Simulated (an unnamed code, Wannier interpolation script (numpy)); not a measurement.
## FeCo: cost and accuracy of the Hall conductivities

Cheaper and tighter settings are run for FeCo. Which results move, and what do they cost?

Calculated with the unnamed code; PBEsol, plane waves, spinors with spin–orbit coupling; Wannier interpolation.

Report form: the programs' logs are mostly left out.

## (1) Set-up

The structure is orthorhombic, space group Cmmm (No. 65). The conventional cell has a = 2.833 Å, b = 4.014 Å, c = 3.995 Å, α = 90.00°, β = 90.00°, γ = 90.00°. Nearest to Fe lie 4 Co at 2.45 Å and 4 Fe at 2.46 Å. Nearest to Co lie 4 Fe at 2.45 Å and 4 Co at 2.46 Å. Farther neighbours are not listed.

As a file:

```cif
data_structure
_symmetry_space_group_name_H-M 'Cmmm'
_symmetry_Int_Tables_number 65
_cell_length_a 2.8335
_cell_length_b 4.0145
_cell_length_c 3.9945
_cell_angle_alpha 90.000
_cell_angle_beta 90.000
_cell_angle_gamma 90.000
_cell_volume 45.44
loop_
_atom_site_label
_atom_site_type_symbol
_atom_site_symmetry_multiplicity
_atom_site_Wyckoff_symbol
_atom_site_fract_x
_atom_site_fract_y
_atom_site_fract_z
_atom_site_occupancy
Fe1 Fe 2 c 0.50000 0.00000 0.50000 1
Co1 Co 2 a 0.00000 0.00000 0.00000 1
```

The cell is taken from the Materials Project. The cell comes from a database of computed structures and need not be a phase that has been made.

## (2) The state with spin–orbit coupling, the unnamed code

Without spin–orbit coupling the anomalous Hall conductivity of a collinear magnet vanishes, so the run uses two-component states. It also sets the energy scale for the windows of the Wannier step. With the coupling on, the direction of the moments lowers the symmetry and decides which components may be finite. A path through the zone is solved too, as a test for the model.

Starting order: parallel moments, majority spin along (0.00, 0.00, 1.00).

input.yaml

```yaml
crystal:
  lattice:
    - [1.41672541, -2.00724855, 0.0]
    - [1.41672541, 2.00724855, 0.0]
    - [0.0, 0.0, 3.99452023]
  atoms:
    - { symbol: Fe, position: [0.5, 0.5, 0.5], spin: 2.8, spin_axis: [0.0, 0.0, 1.0] }
    - { symbol: Co, position: [0.0, 0.0, 0.0], spin: 2.0, spin_axis: [0.0, 0.0, 1.0] }
kpoints:
  mp_grid: { grid: [7, 7, 4] }
  band_path:
    path:
      - [0.0, 0.0, 0.0]
      - [-0.5, 0.5, 0.0]
      - [-0.3745400597, 0.6254599403, 0.0]
      - [0.3745400597, 0.3745400597, 0.0]
      - [0.0, 0.0, 0.0]
      - [0.0, 0.0, 0.5]
    npoints: 15
scf:
  occupations: { method: fermi_dirac, width: 0.05 }
  n_extra_bands: 21
  max_iter: 120
hamiltonian:
  xc: pbesol
  pseudopotentials: { kind: nc_fr }
magnetization:
  noncollinear: true
  spin_orbit: true
basis:
  ecutwfc: 910.0
output:
  write_bands: true
  eigenvalues: true
checkpoint:
  write: ck
```

The run is started by

```console
$ dft run input.yaml --threads 2 --pin off --max-ram 5120MiB --backend cpu --events-out ev --progress --plain --runs-dir out
```

Elapsed: 49 s, on 2 threads of Arm Neoverse V2, shared host; peak memory 0.49 GiB.

Read from the output:

* Fermi energy: 18.55 eV
* magnetization: 4.396 μB

The run ends ferromagnetic, in the typed pattern.

The cutoff lies under the one recommended for these potentials, to save time; total energies need not be converged at it.

## (3) Wannier functions

Hall sums need up to millions of k-points, far too many to solve directly. Wannier functions carry the Hamiltonian from a coarse mesh to any point. States in the frozen window are kept exactly on the mesh, and the wide outer window gives the s and p orbitals states to project on.

Trial orbitals: Fe 4s, Fe 4p, Fe 3d, Co 4s, Co 4p and Co 3d (36 spinor functions). The windows are counted from the Fermi energy of the run before: outer to 48.0 eV above it, frozen to 2.0 eV.

input.yaml, the sections that differ from step 2:

```yaml
kpoints:
  mp_grid: { grid: [7, 7, 4] }
checkpoint:
  read: ck
  post_process_only: true
output:
  wannier:
    kmesh: [5, 5, 3]
    projections:
      - { species: Fe, l: s, shell: 4 }
      - { species: Fe, l: p, shell: 4 }
      - { species: Fe, l: d, shell: 3 }
      - { species: Co, l: s, shell: 4 }
      - { species: Co, l: p, shell: 4 }
      - { species: Co, l: d, shell: 3 }
    seedname: w
    disentanglement:
      window: [9.34, 66.55]
      frozen_window: [9.34, 20.55]
      conv_tol: 1.0e-07
      mix: 1.0
    minimise: true
    conv_tol: 1.0e-05
    max_iter: 1500
    write_tb: true
    ahc: { kmesh: [20, 20, 12], sigma_tolerance_s_per_cm: 25.0 }
# crystal, scf, hamiltonian, magnetization, basis: as in step 2
```

Run time: 3 min. Hardware: 2 threads; peak memory 0.85 GiB.

Numbers from this step:

```
gauge-invariant spread                         : 19.52 Å²
total spread                                   : 24.22 Å²
line searches of the spread                    : 32
subspace iterations                            : 46
mean miss of frozen states between mesh points : 0.007278 eV
```

The run warns that some states missed the solver's threshold; the test on the path below shows whether that reached the model.

## (4) Interpolation on dense meshes

Now the model is summed over the zone. Several meshes show the convergence; the finer ones use the symmetry of the state to skip equivalent points.

A script picks the subspace from the projections, lowers the spread by a short descent, and takes spin and orbital operators from the orthonormalised projections. Pairs of states closer than 0.02 eV are damped in the spin and orbital sums (the key broadening serves the optics alone). Meshes are rounded to multiples of the Wannier mesh, and the results are averaged over the point group, which imposes its zeros and equalities. The tops of the windows are set anew from the energies on the Wannier mesh. Vectors are given as (σ_yz, σ_zx, σ_xy). The axis is that of the majority spin, which the programs print as a positive magnetization (up less down electrons); the magnetic moment of electrons points against their spin, so papers that count along it give the other sign.

berry.in

```
seed = w
model = projections
fermi_energy = 18.54739
temperature = 300
threads = 2
electrons = 17
moments = 0.000 -0.000 2.576  0.000 0.000 1.797
meshes = 15 15 9  30 30 18  45 45 27
reduce_mesh = true
outer_window = 9.34 65.67
frozen_window = 9.34 20.55
subspace_iterations = 15
spread_steps = 150
start = atomic
broadening = 0.05
plane = -0.5 -0.0 -0.5  1 0 0  0 0 1
plane_points = 61
node_window = 0.2
node_mesh = 14
tight_binding_limit = true
bands_file = bands.tsv
path = 0 0 0  -0.5 0.5 0  -0.37454006 0.62545994 0  0.37454006 0.37454006 0  0 0 0  0 0 0.5
check_window = 1.5
```

The run is started by

```console
$ python berry.py berry.in
```

The job ended after 48 s (2 threads; peak memory 0.4 GiB; 74 s of CPU time).

The model follows the run's bands within 1.5 eV of the Fermi energy to 25 meV r.m.s. and 194 meV at worst, inside the 50 and 400 meV that were set as limits.

On the meshes from coarse to fine the Hall conductivity along the spin axis at 300 K reads -533, -769 and -850 S/cm. The last step changes it by about 10 %.

On the meshes from coarse to fine the spin Hall component z:xy at 300 K reads -19, -130 and -154 (hbar/e) S/cm. The last step changes it by about 16 %, so the sum is not converged.

T = 300 K, mesh [45, 45, 27]. Table of anomalous Hall conductivity, xy by shift of the Fermi energy, zero at the neutral filling:

shift of the Fermi energy (eV), anomalous Hall conductivity, xy (S/cm) and a bar from the least value:
```
    -1.50       -385 ##############
    -1.35       -618 #########
    -1.20      -1046 
    -1.05       -244 ##################
    -0.95       -264 #################
    -0.80       -689 ########
    -0.65       -830 #####
    -0.50       -681 ########
    -0.35       -560 ###########
    -0.20       -447 #############
    -0.05       -745 #######
     0.00       -850 ####
     0.05       -909 ###
     0.20       -906 ###
     0.35       -261 #################
     0.50       -115 ####################
     0.65       -401 ##############
     0.80       -271 #################
     0.95        -68 #####################
     1.05        -95 #####################
     1.20        323 ##############################
     1.35       -196 ###################
     1.50        233 ############################
```

T = 300 K, mesh [45, 45, 27]. Table of spin Hall conductivity, z:xy by shift of the Fermi energy, zero at the neutral filling:

shift of the Fermi energy (eV), spin Hall conductivity, z:xy ((hbar/e) S/cm) and a bar from the least value:
```
    -1.50        398 ##############################
    -1.40        181 ###################
    -1.35         72 #############
    -1.25        -53 #######
    -1.20        -25 ########
    -1.10         80 ##############
    -1.00        287 ########################
    -0.95        298 #########################
    -0.85        346 ###########################
    -0.75        348 ###########################
    -0.70        265 #######################
    -0.60        151 #################
    -0.55         83 ##############
    -0.45         35 ###########
    -0.35        -28 ########
    -0.30        -20 ########
    -0.20        -52 #######
    -0.10        -77 #####
    -0.05       -135 ##
     0.00       -154 #
     0.05       -148 ##
     0.10       -180 
     0.20        -89 #####
     0.30          2 #########
     0.35         30 ###########
     0.45        -11 #########
     0.55         15 ##########
     0.60         14 ##########
     0.70        -89 #####
     0.75        -69 ######
     0.85         41 ###########
     0.95         94 ##############
     1.00        109 ###############
     1.10        100 ###############
     1.20        222 #####################
     1.25        208 ####################
     1.35         50 ############
     1.40         62 #############
     1.50        276 ########################
```

## (5) Self-consistent run, the unnamed code

The chain is run anew with the cutoff, the self-consistent mesh, the Wannier mesh and the top of the frozen window raised together, so their effects aren't told apart.

Starting order: parallel moments, majority spin along (0.00, 0.00, 1.00).

input.yaml, the sections that differ from step 3:

```yaml
kpoints:
  mp_grid: { grid: [9, 9, 5] }
  band_path:
    path:
      - [0.0, 0.0, 0.0]
      - [-0.5, 0.5, 0.0]
      - [-0.3745400597, 0.6254599403, 0.0]
      - [0.3745400597, 0.3745400597, 0.0]
      - [0.0, 0.0, 0.0]
      - [0.0, 0.0, 0.5]
    npoints: 15
basis:
  ecutwfc: 1040.0
output:
  write_bands: true
  eigenvalues: true
checkpoint:
  write: ck
# crystal, scf, hamiltonian, magnetization: as in step 3
```

The run is started by

```console
$ dft run input.yaml --threads 2 --pin off --max-ram 5120MiB --backend cpu --events-out ev --progress --plain --runs-dir out
```

Elapsed: 80 s, on 2 threads; peak memory 0.65 GiB; 2.7 min of CPU time.

Numbers from this step:

* Fermi energy: 18.59 eV
* magnetization: 4.312 μB

The run ends ferromagnetic, in the typed pattern.

Against the run before, the free energy moves by -678 meV an atom.

## (6) The Wannier set

The Wannier step is made anew for this run.

Trial orbitals: Fe 4s, Fe 4p, Fe 3d, Co 4s, Co 4p and Co 3d (36 spinor functions). The windows are counted from the Fermi energy of the run before: outer to 48.0 eV above it, frozen to 3.0 eV.

input.yaml, the sections that differ from step 5:

```yaml
kpoints:
  mp_grid: { grid: [9, 9, 5] }
checkpoint:
  read: ck
  post_process_only: true
output:
  wannier:
    kmesh: [6, 6, 4]
    projections:
      - { species: Fe, l: s, shell: 4 }
      - { species: Fe, l: p, shell: 4 }
      - { species: Fe, l: d, shell: 3 }
      - { species: Co, l: s, shell: 4 }
      - { species: Co, l: p, shell: 4 }
      - { species: Co, l: d, shell: 3 }
    seedname: w
    disentanglement:
      window: [9.36, 66.59]
      frozen_window: [9.36, 21.59]
      conv_tol: 1.0e-07
      mix: 0.5
    minimise: true
    conv_tol: 1.0e-05
    max_iter: 1500
    write_tb: true
    ahc: { kmesh: [18, 18, 12], sigma_tolerance_s_per_cm: 25.0 }
# crystal, scf, hamiltonian, magnetization, basis: as in step 5
```

The job ended after 4.9 min (2 threads; peak memory 1.6 GiB; 9.7 min of CPU time).

Numbers from this step:

```
gauge-invariant spread                         : 20.13 Å²
total spread                                   : 24.98 Å²
line searches of the spread                    : 45
subspace iterations                            : 83
mean miss of frozen states between mesh points : 0.004445 eV
```

The run warns that some states missed the solver's threshold; the test on the path below shows whether that reached the model.

## (7) Interpolation on dense meshes

The script again builds its own model from the overlaps and sums it.

berry.in

```
seed = w
model = projections
fermi_energy = 18.59346
temperature = 300
threads = 2
electrons = 17
moments = -0.000 0.000 2.538  0.000 -0.000 1.758
meshes = 12 12 8  30 30 20  42 42 28
reduce_mesh = true
outer_window = 9.36 64.73
frozen_window = 9.36 21.59
subspace_iterations = 15
spread_steps = 150
start = atomic
l_leaves_out = 2 5  # p shells of the metals
broadening = 0.1
plane = -0.5 -0.5 -0.0  1 0 0  0 1 0
plane_points = 61
node_window = 0.2
node_mesh = 14
tight_binding_limit = true
bands_file = bands.tsv
path = 0 0 0  -0.5 0.5 0  -0.37454006 0.62545994 0  0.37454006 0.37454006 0  0 0 0  0 0 0.5
check_window = 1.5
```

The run is started by

```console
$ python berry.py berry.in
```

Run time: 58 s. Hardware: 2 threads; peak memory 0.71 GiB; 81 s of CPU time.

Counting electrons on the dense mesh moves the Fermi energy by -30 meV from the typed one; the mesh and smearing of the self-consistent run and the miss of the model all enter. All sums of the script use the moved value.

The model follows the run's bands within 1.5 eV of the Fermi energy to 9.0 meV r.m.s. and 63 meV at worst, inside the 50 and 400 meV that were set as limits.

On the meshes from coarse to fine the Hall conductivity along the spin axis at 300 K reads -895, -934 and -791 S/cm. The last step changes it by about 18 %, so the sum is not converged.

On the meshes from coarse to fine the spin Hall component z:xy at 300 K reads -160, -229 and -154 (hbar/e) S/cm. The last step changes it by about 49 %, so the sum is not converged.

## (8) SCF on spinors, the unnamed code

Starting order: parallel moments, majority spin along (0.00, 0.00, 1.00).

input.yaml, the sections that differ from step 6:

```yaml
kpoints:
  mp_grid: { grid: [11, 11, 7] }
  band_path:
    path:
      - [0.0, 0.0, 0.0]
      - [-0.5, 0.5, 0.0]
      - [-0.3745400597, 0.6254599403, 0.0]
      - [0.3745400597, 0.3745400597, 0.0]
      - [0.0, 0.0, 0.0]
      - [0.0, 0.0, 0.5]
    npoints: 15
basis:
  ecutwfc: 1310.0
output:
  write_bands: true
  eigenvalues: true
checkpoint:
  write: ck
# crystal, scf, hamiltonian, magnetization: as in step 6
```

The run is started by

```console
$ dft run input.yaml --threads 2 --pin off --max-ram 5120MiB --backend cpu --events-out ev --progress --plain --runs-dir out
```

It took 2.4 min on 2 threads; peak memory 1.2 GiB.

Numbers from this step:

* Fermi energy: 18.57 eV
* magnetization: 4.327 μB

The run ends ferromagnetic, in the typed pattern.

Against the run before, the free energy moves by -93 meV an atom.

## (9) Wannier functions

Trial orbitals: Fe 4s, Fe 4p, Fe 3d, Co 4s, Co 4p and Co 3d (36 spinor functions). The windows are counted from the Fermi energy of the run before: outer to 48.0 eV above it, frozen to 4.0 eV.

input.yaml, the sections that differ from step 8:

```yaml
kpoints:
  mp_grid: { grid: [11, 11, 7] }
checkpoint:
  read: ck
  post_process_only: true
output:
  wannier:
    kmesh: [7, 7, 4]
    projections:
      - { species: Fe, l: s, shell: 4 }
      - { species: Fe, l: p, shell: 4 }
      - { species: Fe, l: d, shell: 3 }
      - { species: Co, l: s, shell: 4 }
      - { species: Co, l: p, shell: 4 }
      - { species: Co, l: d, shell: 3 }
    seedname: w
    disentanglement:
      window: [9.36, 66.57]
      frozen_window: [9.36, 22.57]
      conv_tol: 1.0e-07
      mix: 0.5
    minimise: true
    conv_tol: 1.0e-05
    max_iter: 1500
    write_tb: true
    ahc: { kmesh: [21, 21, 12], sigma_tolerance_s_per_cm: 25.0 }
# crystal, scf, hamiltonian, magnetization, basis: as in step 8
```

Run time: 7.5 min. Hardware: 2 threads; peak memory 2.7 GiB; 15 min of CPU time.

Numbers from this step:

| Quantity | Value |
| --- | --- |
| gauge-invariant spread | 20.53 Å² |
| total spread | 25.44 Å² |
| line searches of the spread | 37 |
| subspace iterations | 97 |
| mean miss of frozen states between mesh points | 0.003646 eV |

The run warns that some states missed the solver's threshold; the test on the path below shows whether that reached the model.

## (10) Interpolation on dense meshes

berry.in

```
seed = w
model = projections
fermi_energy = 18.57137
temperature = 300
threads = 2
electrons = 17
moments = 0.000 -0.000 2.547  -0.000 0.000 1.764
meshes = 14 14 8  28 28 16  42 42 24
reduce_mesh = true
outer_window = 9.36 65.52
frozen_window = 9.36 22.57
subspace_iterations = 15
spread_steps = 150
start = atomic
broadening = 0.2
plane = -0.0 -0.5 -0.5  0 1 0  0 0 1
plane_points = 61
node_window = 0.2
node_mesh = 14
tight_binding_limit = true
bands_file = bands.tsv
path = 0 0 0  -0.5 0.5 0  -0.37454006 0.62545994 0  0.37454006 0.37454006 0  0 0 0  0 0 0.5
check_window = 1.5
```

The run is started by

```console
$ python berry.py berry.in
```

It took 66 s on 2 threads; peak memory 0.95 GiB; 92 s of CPU time.

The model follows the run's bands within 1.5 eV of the Fermi energy to 5.7 meV r.m.s. and 35 meV at worst, inside the 50 and 400 meV that were set as limits.

On the meshes from coarse to fine the Hall conductivity along the spin axis at 300 K reads -565, -915 and -834 S/cm. The last step changes it by about 10 %.

On the meshes from coarse to fine the spin Hall component z:xy at 300 K reads -31, -233 and -160 (hbar/e) S/cm. The last step changes it by about 46 %, so the sum is not converged.

[end of part 1 of 2]

[Logs and program files are shortened in this print: banners, set-up blocks, solver, clock and traceback lines can be left out without a mark of their own.]

[Logs are printed without paths, hosts, clocks, repeated set-up lines and the standing remarks that a program may print on its own settings, such as how far it seeks lower states.]

[Hosts, paths, dates, database ids (printed as entryN), source tags and the programs' standing remarks are cut or masked in the printed files.]

[Where a cell is said to come from a database of computed structures, the database is the Materials Project.]

[Lattice constants of own cells that a recipe calls measured were typed without a cited source.]
